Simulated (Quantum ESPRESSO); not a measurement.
## Magnetic state of SrFe2As2 from several starts

Aim: find out which collinear order of SrFe2As2 costs least.

Method: PBE; plane waves with GBRV 1.5 PBE potentials, no spin-orbit coupling, in Quantum ESPRESSO 7.5.

Report form: the programs' logs are mostly left out.

**1. The structure**

Symmetry: I4/mmm, No. 139, tetragonal system. The conventional cell has a = 3.924 Å, b = 3.924 Å, c = 12.364 Å, α = 90.00°, β = 90.00°, γ = 90.00°. Sr has 8 As at 3.27 Å and 8 Fe at 3.66 Å nearest. Nearest to Fe lie 4 As at 2.39 Å and 4 Fe at 2.77 Å and 4 Sr at 3.66 Å. As has 4 Fe at 2.39 Å and 4 Sr at 3.27 Å nearest. Farther neighbours are not listed.

As a file:

```cif
data_structure
_symmetry_space_group_name_H-M 'P 1'
_symmetry_Int_Tables_number 1
_cell_length_a 6.7764
_cell_length_b 6.7764
_cell_length_c 6.7764
_cell_angle_alpha 146.337
_cell_angle_beta 146.337
_cell_angle_gamma 48.346
_cell_volume 95.21
loop_
_atom_site_label
_atom_site_type_symbol
_atom_site_fract_x
_atom_site_fract_y
_atom_site_fract_z
_atom_site_occupancy
Sr1 Sr 0.00000 0.00000 0.00000 1
Fe2 Fe 0.25000 0.75000 0.50000 1
Fe3 Fe 0.75000 0.25000 0.50000 1
As4 As 0.36000 0.36000 0.00000 1
As5 As 0.64000 0.64000 0.00000 1
```

The cell comes from the Crystallography Open Database.

**2. Run 1, typed as ferro ++**

The signs are those of the starting moments on the seeded atoms, the atoms that are given a moment.

pw.in

```
&CONTROL
  calculation = 'scf'
  prefix = 'pwscf'
  outdir = './tmp'
  pseudo_dir = './pseudo'
  disk_io = 'nowf'
/
&SYSTEM
  ibrav = 0
  celldm(1) = 8
  nat = 5
  ntyp = 3
  ecutwfc = 40
  ecutrho = 280
  nbnd = 38
  occupations = 'smearing'
  smearing = 'fd'
  degauss = 0.00367493
  nspin = 2
  starting_magnetization(1) = 0
  starting_magnetization(2) = 0.175
  starting_magnetization(3) = 0
/
&ELECTRONS
  conv_thr = 1d-08
  electron_maxstep = 150
  mixing_beta = 0.3
/
ATOMIC_SPECIES
Sr     87.6200 sr_pbe_v1.uspp.F.UPF
Fe     55.8450 fe_pbe_v1.5.uspp.F.UPF
As     74.9216 as_pbe_v1.uspp.F.UPF
CELL_PARAMETERS alat
  -0.4634907644293    0.4634907644293    1.4603331059577
   0.4634907644293   -0.4634907644293    1.4603331059577
   0.4634907644293    0.4634907644293   -1.4603331059577
ATOMIC_POSITIONS crystal
Sr      0.0000000000    0.0000000000    0.0000000000
Fe      0.2500000000    0.7500000000    0.5000000000
Fe      0.7500000000    0.2500000000    0.5000000000
As      0.3600000000    0.3600000000    0.0000000000
As      0.6400000000    0.6400000000    0.0000000000
K_POINTS automatic
12 12 12 0 0 0
```

Launch:

```console
$ OMP_NUM_THREADS=1 mpirun -n 4 pw.x -nk 4 -in pw.in > pw.out
```

Wall time 7.1 min (4 MPI ranks of Intel Xeon 6975P-C (Granite Rapids), shared host); peak memory 1.2 GiB.

Spin moment in the atom's sphere by atom:

| atom | spin moment in the atom's sphere (μB) |
| --- | --- |
| Sr1 | 0.01 |
| Fe2 | 1.99 |
| Fe3 | 1.99 |
| As4 | -0.05 |
| As5 | -0.05 |

Read from the output:

| Property | Result |
| --- | --- |
| smearing term TS | 0.04544 eV |
| magnetization | 3.998 μB |
| absolute magnetization | 4.429 μB |
| final state | ferromagnetic |

Spin density in the ac plane of the conventional cell at fractional y = 0.000, with atoms of Sr and Fe and As within 0.2 Å of it.

Ten even steps from '0' (0.0 e/Å³) to '9' (3.1 e/Å³), each cell a mean:
```
00000000000000
00000000000000
00000000000000
00000000000000
00000011000000
00000389610000
00000256410000
00000000000000
00000000000000
00000000000000
00000000000000
00000000000000
00000000000000
00000000000000
00000000000000
00000000000000
00000011000000
00000389610000
00000256410000
00000000000000
00000000000000
00000000000000
00000000000000
00000000000000
```
Columns run along a (3.9 Å), rows up along c (12.4 Å), edges of the conventional cell, whose origin can differ from the input's. Atoms in or near the plane, at fractional coordinates: Sr at (0.00, 0.00), Fe at (0.50, 0.25), Fe at (0.50, 0.75), As at (0.00, 0.36), As at (0.00, 0.64).

Valence density in the ac plane of the conventional cell at fractional y = 0.000, with atoms of Sr and Fe and As within 0.2 Å of it. It is the smooth field of the valence electrons, not physical close to the nuclei.

Values in e/Å³, 24 rows by 14 columns, each cell a mean:
```
 1  2  2  1  0  0  0  0  0  0  0  1  2  2
 1  1  1  0  0  0  0  0  0  0  0  0  1  1
 0  0  0  0  0  0  0  0  0  0  0  0  0  0
 0  0  0  0  0  0  0  0  0  0  0  0  0  0
 0  0  0  0  0  1  3  4  2  1  0  0  0  0
 0  0  0  0  1  6 18 20 14  3  1  0  0  0
 0  0  0  0  1  4 13 16  9  2  1  0  0  0
 0  0  1  1  0  1  1  1  1  0  0  1  1  0
 2  0  0  1  0  0  0  0  0  0  0  1  0  1
 0  0  1  0  0  0  0  0  0  0  0  0  1  0
 0  0  0  0  0  0  0  0  0  0  0  0  0  0
 0  0  0  0  0  0  0  0  0  0  0  0  0  0
 0  0  0  0  0  0  0  0  0  0  0  0  0  0
 0  0  0  0  0  0  0  0  0  0  0  0  0  0
 1  0  1  0  0  0  0  0  0  0  0  1  0  0
 2  0  0  1  0  0  0  0  0  0  0  1  0  1
 0  0  1  0  1  1  3  4  2  1  0  1  1  0
 0  0  0  0  1  6 18 20 14  3  1  0  0  0
 0  0  0  0  1  4 13 16  9  2  0  0  0  0
 0  0  0  0  0  0  1  1  1  0  0  0  0  0
 0  0  0  0  0  0  0  0  0  0  0  0  0  0
 0  0  0  0  0  0  0  0  0  0  0  0  0  0
 2  2  1  0  0  0  0  0  0  0  0  1  1  2
 0  2  2  1  0  0  0  0  0  0  0  1  3  1
```
Columns run along a (3.9 Å), rows up along c (12.4 Å), edges of the conventional cell, whose origin can differ from the input's. Atoms in or near the plane, at fractional coordinates: Sr at (0.00, 0.00), Fe at (0.50, 0.25), Fe at (0.50, 0.75), As at (0.00, 0.36), As at (0.00, 0.64).

**3. Run 2 (antiferro +−)**

pw.in: that of step 2 with these lines changed.

```diff
@@ -11,6 +11,6 @@
   nat = 5
-  ntyp = 3
+  ntyp = 4
   ecutwfc = 40
   ecutrho = 280
-  nbnd = 38
+  nbnd = 36
   occupations = 'smearing'
@@ -21,3 +21,4 @@
   starting_magnetization(2) = 0.175
-  starting_magnetization(3) = 0
+  starting_magnetization(3) = -0.175
+  starting_magnetization(4) = 0
 /
@@ -30,3 +31,4 @@
 Sr     87.6200 sr_pbe_v1.uspp.F.UPF
-Fe     55.8450 fe_pbe_v1.5.uspp.F.UPF
+Fe1    55.8450 fe_pbe_v1.5.uspp.F.UPF
+Fe2    55.8450 fe_pbe_v1.5.uspp.F.UPF
 As     74.9216 as_pbe_v1.uspp.F.UPF
@@ -38,4 +40,4 @@
 Sr      0.0000000000    0.0000000000    0.0000000000
-Fe      0.2500000000    0.7500000000    0.5000000000
-Fe      0.7500000000    0.2500000000    0.5000000000
+Fe1     0.2500000000    0.7500000000    0.5000000000
+Fe2     0.7500000000    0.2500000000    0.5000000000
 As      0.3600000000    0.3600000000    0.0000000000
```

Run time: 8.6 min. Hardware: 4 MPI ranks; peak memory 1.2 GiB.

Spin moment in the atom's sphere by atom:

| atom | spin moment in the atom's sphere (μB) |
| --- | --- |
| Sr1 | 0.00 |
| Fe2 | 1.85 |
| Fe3 | -1.85 |
| As4 | 0.00 |
| As5 | 0.00 |

Numbers from this step:

| Property | Result |
| --- | --- |
| smearing term TS | 0.03953 eV |
| magnetization | 0 μB |
| absolute magnetization | 4.18 μB |
| final state | antiferromagnetic |

Spin density in the ac plane of the conventional cell at fractional y = 0.000, with atoms of Sr and Fe and As within 0.2 Å of it.

Ten even steps from '_' (-3.0 e/Å³) to '@' (3.1 e/Å³), each cell a mean:
```
============================
============================
============================
============================
============================
==========--..__::==========
============::..--==========
============================
============================
============================
============================
============================
============================
============================
============================
============================
========++++++++++++========
======++++**@@@@##++++======
======++++++##%%**++++++====
========++++++++++++++======
============================
============================
============================
============================
```
Columns run along a (3.9 Å), rows up along c (12.4 Å), edges of the conventional cell, whose origin can differ from the input's. Atoms in or near the plane, at fractional coordinates: Sr at (0.00, 0.00), Fe at (0.50, 0.25), Fe at (0.50, 0.75), As at (0.00, 0.36), As at (0.00, 0.64).

Valence density in the ac plane of the conventional cell at fractional y = 0.000, with atoms of Sr and Fe and As within 0.2 Å of it. It is the smooth field of the valence electrons, not physical close to the nuclei.

Ten steps, logarithmic in the rise over the least value, from '_' (0 e/Å³) to '@' (20 e/Å³), each cell a mean:
```
==++++==::::::::::::--==++++
====--::::::::::::::::----==
::::::::::::::::::::::::::::
::::::::::::----::::::::::::
::::::::--==****++----::::::
::::::--==##@@@@@@**----::::
--------==**@@@@%%++--------
------------======----------
++----------::::::--------==
----------::::::::::--------
------::::::::::::::::------
::::::::::::::::::::::::::::
::::::::::::::::::::::::::::
--------::::::::::::::------
----------::::::::::--------
++------------------------==
----------==****++==--------
--------==##@@@@@@**--------
::::::--==**@@@@%%++--::::::
::::::::----======--::::::::
::::::::::::::::::::::::::::
--::::::::::::::::::::::::--
++++==--::::::::::::::--==++
__++++==--::::::::::--==++==
```
Columns run along a (3.9 Å), rows up along c (12.4 Å), edges of the conventional cell, whose origin can differ from the input's. Atoms in or near the plane, at fractional coordinates: Sr at (0.00, 0.00), Fe at (0.50, 0.25), Fe at (0.50, 0.75), As at (0.00, 0.36), As at (0.00, 0.64).

**4. Start 3: antiferro q=(1/2,1/2,1/2) +−+−**

This order needs a doubled cell of 10 atoms. The wavevector q is in fractions of the reciprocal vectors of the crystal's primitive cell, as the cells of these inputs are built from it; moments change sign between cells as cos(2π q·R).

pw.in

```
&CONTROL
  calculation = 'scf'
  prefix = 'pwscf'
  outdir = './tmp'
  pseudo_dir = './pseudo'
  disk_io = 'nowf'
/
&SYSTEM
  ibrav = 0
  celldm(1) = 8
  nat = 10
  ntyp = 4
  ecutwfc = 40
  ecutrho = 280
  nbnd = 67
  occupations = 'smearing'
  smearing = 'fd'
  degauss = 0.00367493
  nspin = 2
  starting_magnetization(1) = 0
  starting_magnetization(2) = 0.175
  starting_magnetization(3) = -0.175
  starting_magnetization(4) = 0
/
&ELECTRONS
  conv_thr = 2d-08
  electron_maxstep = 150
  mixing_beta = 0.3
/
ATOMIC_SPECIES
Sr     87.6200 sr_pbe_v1.uspp.F.UPF
Fe1    55.8450 fe_pbe_v1.5.uspp.F.UPF
Fe2    55.8450 fe_pbe_v1.5.uspp.F.UPF
As     74.9216 as_pbe_v1.uspp.F.UPF
CELL_PARAMETERS alat
  -0.9269815288586    0.9269815288586    2.9206662119154
   0.0000000000000    0.0000000000000    2.9206662119154
   0.0000000000000    0.9269815288586    0.0000000000000
ATOMIC_POSITIONS crystal
Sr      0.0000000000    0.0000000000    0.0000000000
Sr      0.5000000000    0.0000000000    0.0000000000
Fe1     0.5000000000    0.7500000000    0.5000000000
Fe2     0.0000000000    0.7500000000    0.5000000000
Fe1     0.0000000000    0.2500000000    0.5000000000
Fe2     0.5000000000    0.2500000000    0.5000000000
As      0.0000000000    0.3600000000    0.0000000000
As      0.5000000000    0.3600000000    0.0000000000
As      0.0000000000    0.6400000000    0.0000000000
As      0.5000000000    0.6400000000    0.0000000000
K_POINTS automatic
6 12 12 0 0 0
```

The job ended after 22 min (4 MPI ranks; peak memory 2.2 GiB; 77 min of CPU time).

Spin moment in the atom's sphere by atom:

| atom | spin moment in the atom's sphere (μB) |
| --- | --- |
| Sr1 | 0.00 |
| Sr2 | 0.00 |
| Fe3 | 1.91 |
| Fe4 | -1.91 |
| Fe5 | 1.91 |
| Fe6 | -1.91 |
| As7 | -0.05 |
| As8 | 0.05 |
| As9 | 0.05 |
| As10 | -0.05 |

Read from the output:

```yaml
smearing_term_ts: 0.09193 eV
magnetization: 0 μB
absolute_magnetization: 8.421 μB
final_state: antiferromagnetic
```

**5. Start 4: antiferro q=(0,0,1/2) +−+−**

The cell is doubled to 10 atoms to hold this order.

pw.in

```
&CONTROL
  calculation = 'scf'
  prefix = 'pwscf'
  outdir = './tmp'
  pseudo_dir = './pseudo'
  disk_io = 'nowf'
/
&SYSTEM
  ibrav = 0
  celldm(1) = 8
  nat = 10
  ntyp = 4
  ecutwfc = 40
  ecutrho = 280
  nbnd = 67
  occupations = 'smearing'
  smearing = 'fd'
  degauss = 0.00367493
  nspin = 2
  starting_magnetization(1) = 0
  starting_magnetization(2) = 0.175
  starting_magnetization(3) = -0.175
  starting_magnetization(4) = 0
/
&ELECTRONS
  conv_thr = 2d-08
  electron_maxstep = 150
  mixing_beta = 0.3
/
ATOMIC_SPECIES
Sr     87.6200 sr_pbe_v1.uspp.F.UPF
Fe1    55.8450 fe_pbe_v1.5.uspp.F.UPF
Fe2    55.8450 fe_pbe_v1.5.uspp.F.UPF
As     74.9216 as_pbe_v1.uspp.F.UPF
CELL_PARAMETERS alat
  -0.4634907644293    0.4634907644293    1.4603331059577
   0.4634907644293   -0.4634907644293    1.4603331059577
   0.9269815288586    0.9269815288586   -2.9206662119154
ATOMIC_POSITIONS crystal
Sr      0.0000000000    0.0000000000    0.0000000000
Sr      0.0000000000    0.0000000000    0.5000000000
Fe1     0.2500000000    0.7500000000    0.2500000000
Fe2     0.2500000000    0.7500000000    0.7500000000
Fe1     0.7500000000    0.2500000000    0.2500000000
Fe2     0.7500000000    0.2500000000    0.7500000000
As      0.3600000000    0.3600000000    0.0000000000
As      0.3600000000    0.3600000000    0.5000000000
As      0.6400000000    0.6400000000    0.0000000000
As      0.6400000000    0.6400000000    0.5000000000
K_POINTS automatic
12 12 6 0 0 0
```

Wall time 32 min (4 MPI ranks); peak memory 3.1 GiB.

This step gave:

```
smearing term TS       : 0.03375 eV
magnetization          : 0 μB
absolute magnetization : 9.236 μB
final state            : antiferromagnetic
largest moment         : 2.033 μB
```

**6. Run 5, typed as no spin polarisation**

pw.in

```
&CONTROL
  calculation = 'scf'
  prefix = 'pwscf'
  outdir = './tmp'
  pseudo_dir = './pseudo'
  disk_io = 'nowf'
/
&SYSTEM
  ibrav = 0
  celldm(1) = 8
  nat = 5
  ntyp = 3
  ecutwfc = 40
  ecutrho = 280
  nbnd = 36
  occupations = 'smearing'
  smearing = 'fd'
  degauss = 0.00367493
/
&ELECTRONS
  conv_thr = 1d-08
  electron_maxstep = 150
  mixing_beta = 0.3
/
ATOMIC_SPECIES
Sr     87.6200 sr_pbe_v1.uspp.F.UPF
Fe     55.8450 fe_pbe_v1.5.uspp.F.UPF
As     74.9216 as_pbe_v1.uspp.F.UPF
CELL_PARAMETERS alat
  -0.4634907644293    0.4634907644293    1.4603331059577
   0.4634907644293   -0.4634907644293    1.4603331059577
   0.4634907644293    0.4634907644293   -1.4603331059577
ATOMIC_POSITIONS crystal
Sr      0.0000000000    0.0000000000    0.0000000000
Fe      0.2500000000    0.7500000000    0.5000000000
Fe      0.7500000000    0.2500000000    0.5000000000
As      0.3600000000    0.3600000000    0.0000000000
As      0.6400000000    0.6400000000    0.0000000000
K_POINTS automatic
12 12 12 0 0 0
```

Run time: 3.1 min. Hardware: 4 MPI ranks; peak memory 0.75 GiB.

Numbers from this step:

* smearing term TS: 0.04142 eV
* final state: non-magnetic (no spin polarisation)

**7. Ranking**

An order is kept where moments of 0.15 μB or more survive with the typed signs; meshes match where a doubled cell samples the same k points as the first cell.

Orders:

| start | final state | typed order kept | energy over the lowest (meV a seeded atom) | largest site moment (μB) | net moment (μB a cell of the first run) | mesh matched | CPU time (s) |
| --- | --- | --- | --- | --- | --- | --- | --- |
| ferro ++ | ferromagnetic | yes | 187.1 | 1.994 | 3.998 | yes | 1549 |
| antiferro +- | antiferromagnetic | yes | 73.57 | 1.854 | 0 | yes | 1822 |
| antiferro q=(1/2,1/2,1/2) +-+- | antiferromagnetic | yes | 191.1 | 1.912 | 0 | yes | 4619 |
| antiferro q=(0,0,1/2) +-+- | antiferromagnetic | yes | 0 | 2.033 | 0 | yes | 6824 |
| no spin polarisation | non-magnetic | - | 168.7 | 0 | 0 | yes | 640.3 |

**8. Results**

```json
{
  "lowest state found": "antiferromagnetic (from antiferro q=(0,0,1/2) +-+-)",
  "largest site moment": "2.03 μB",
  "next state with moments": "antiferromagnetic, 73.6 meV a seeded atom higher",
  "state without moments": "169 meV a seeded atom higher"
}
```

In words: Only these 5 starts were compared; other wavevectors, canted and longer-period orders were not.

[Logs and program files are shortened in this print: banners, set-up blocks, solver, clock and traceback lines can be left out without a mark of their own.]

[Logs are printed without paths, hosts, clocks, repeated set-up lines and the standing remarks that a program may print on its own settings, such as how far it seeks lower states.]

[Hosts, paths, dates, database ids (printed as entryN), source tags and the programs' standing remarks are cut or masked in the printed files.]

[Where a cell is said to come from a database of computed structures, the database is the Materials Project.]
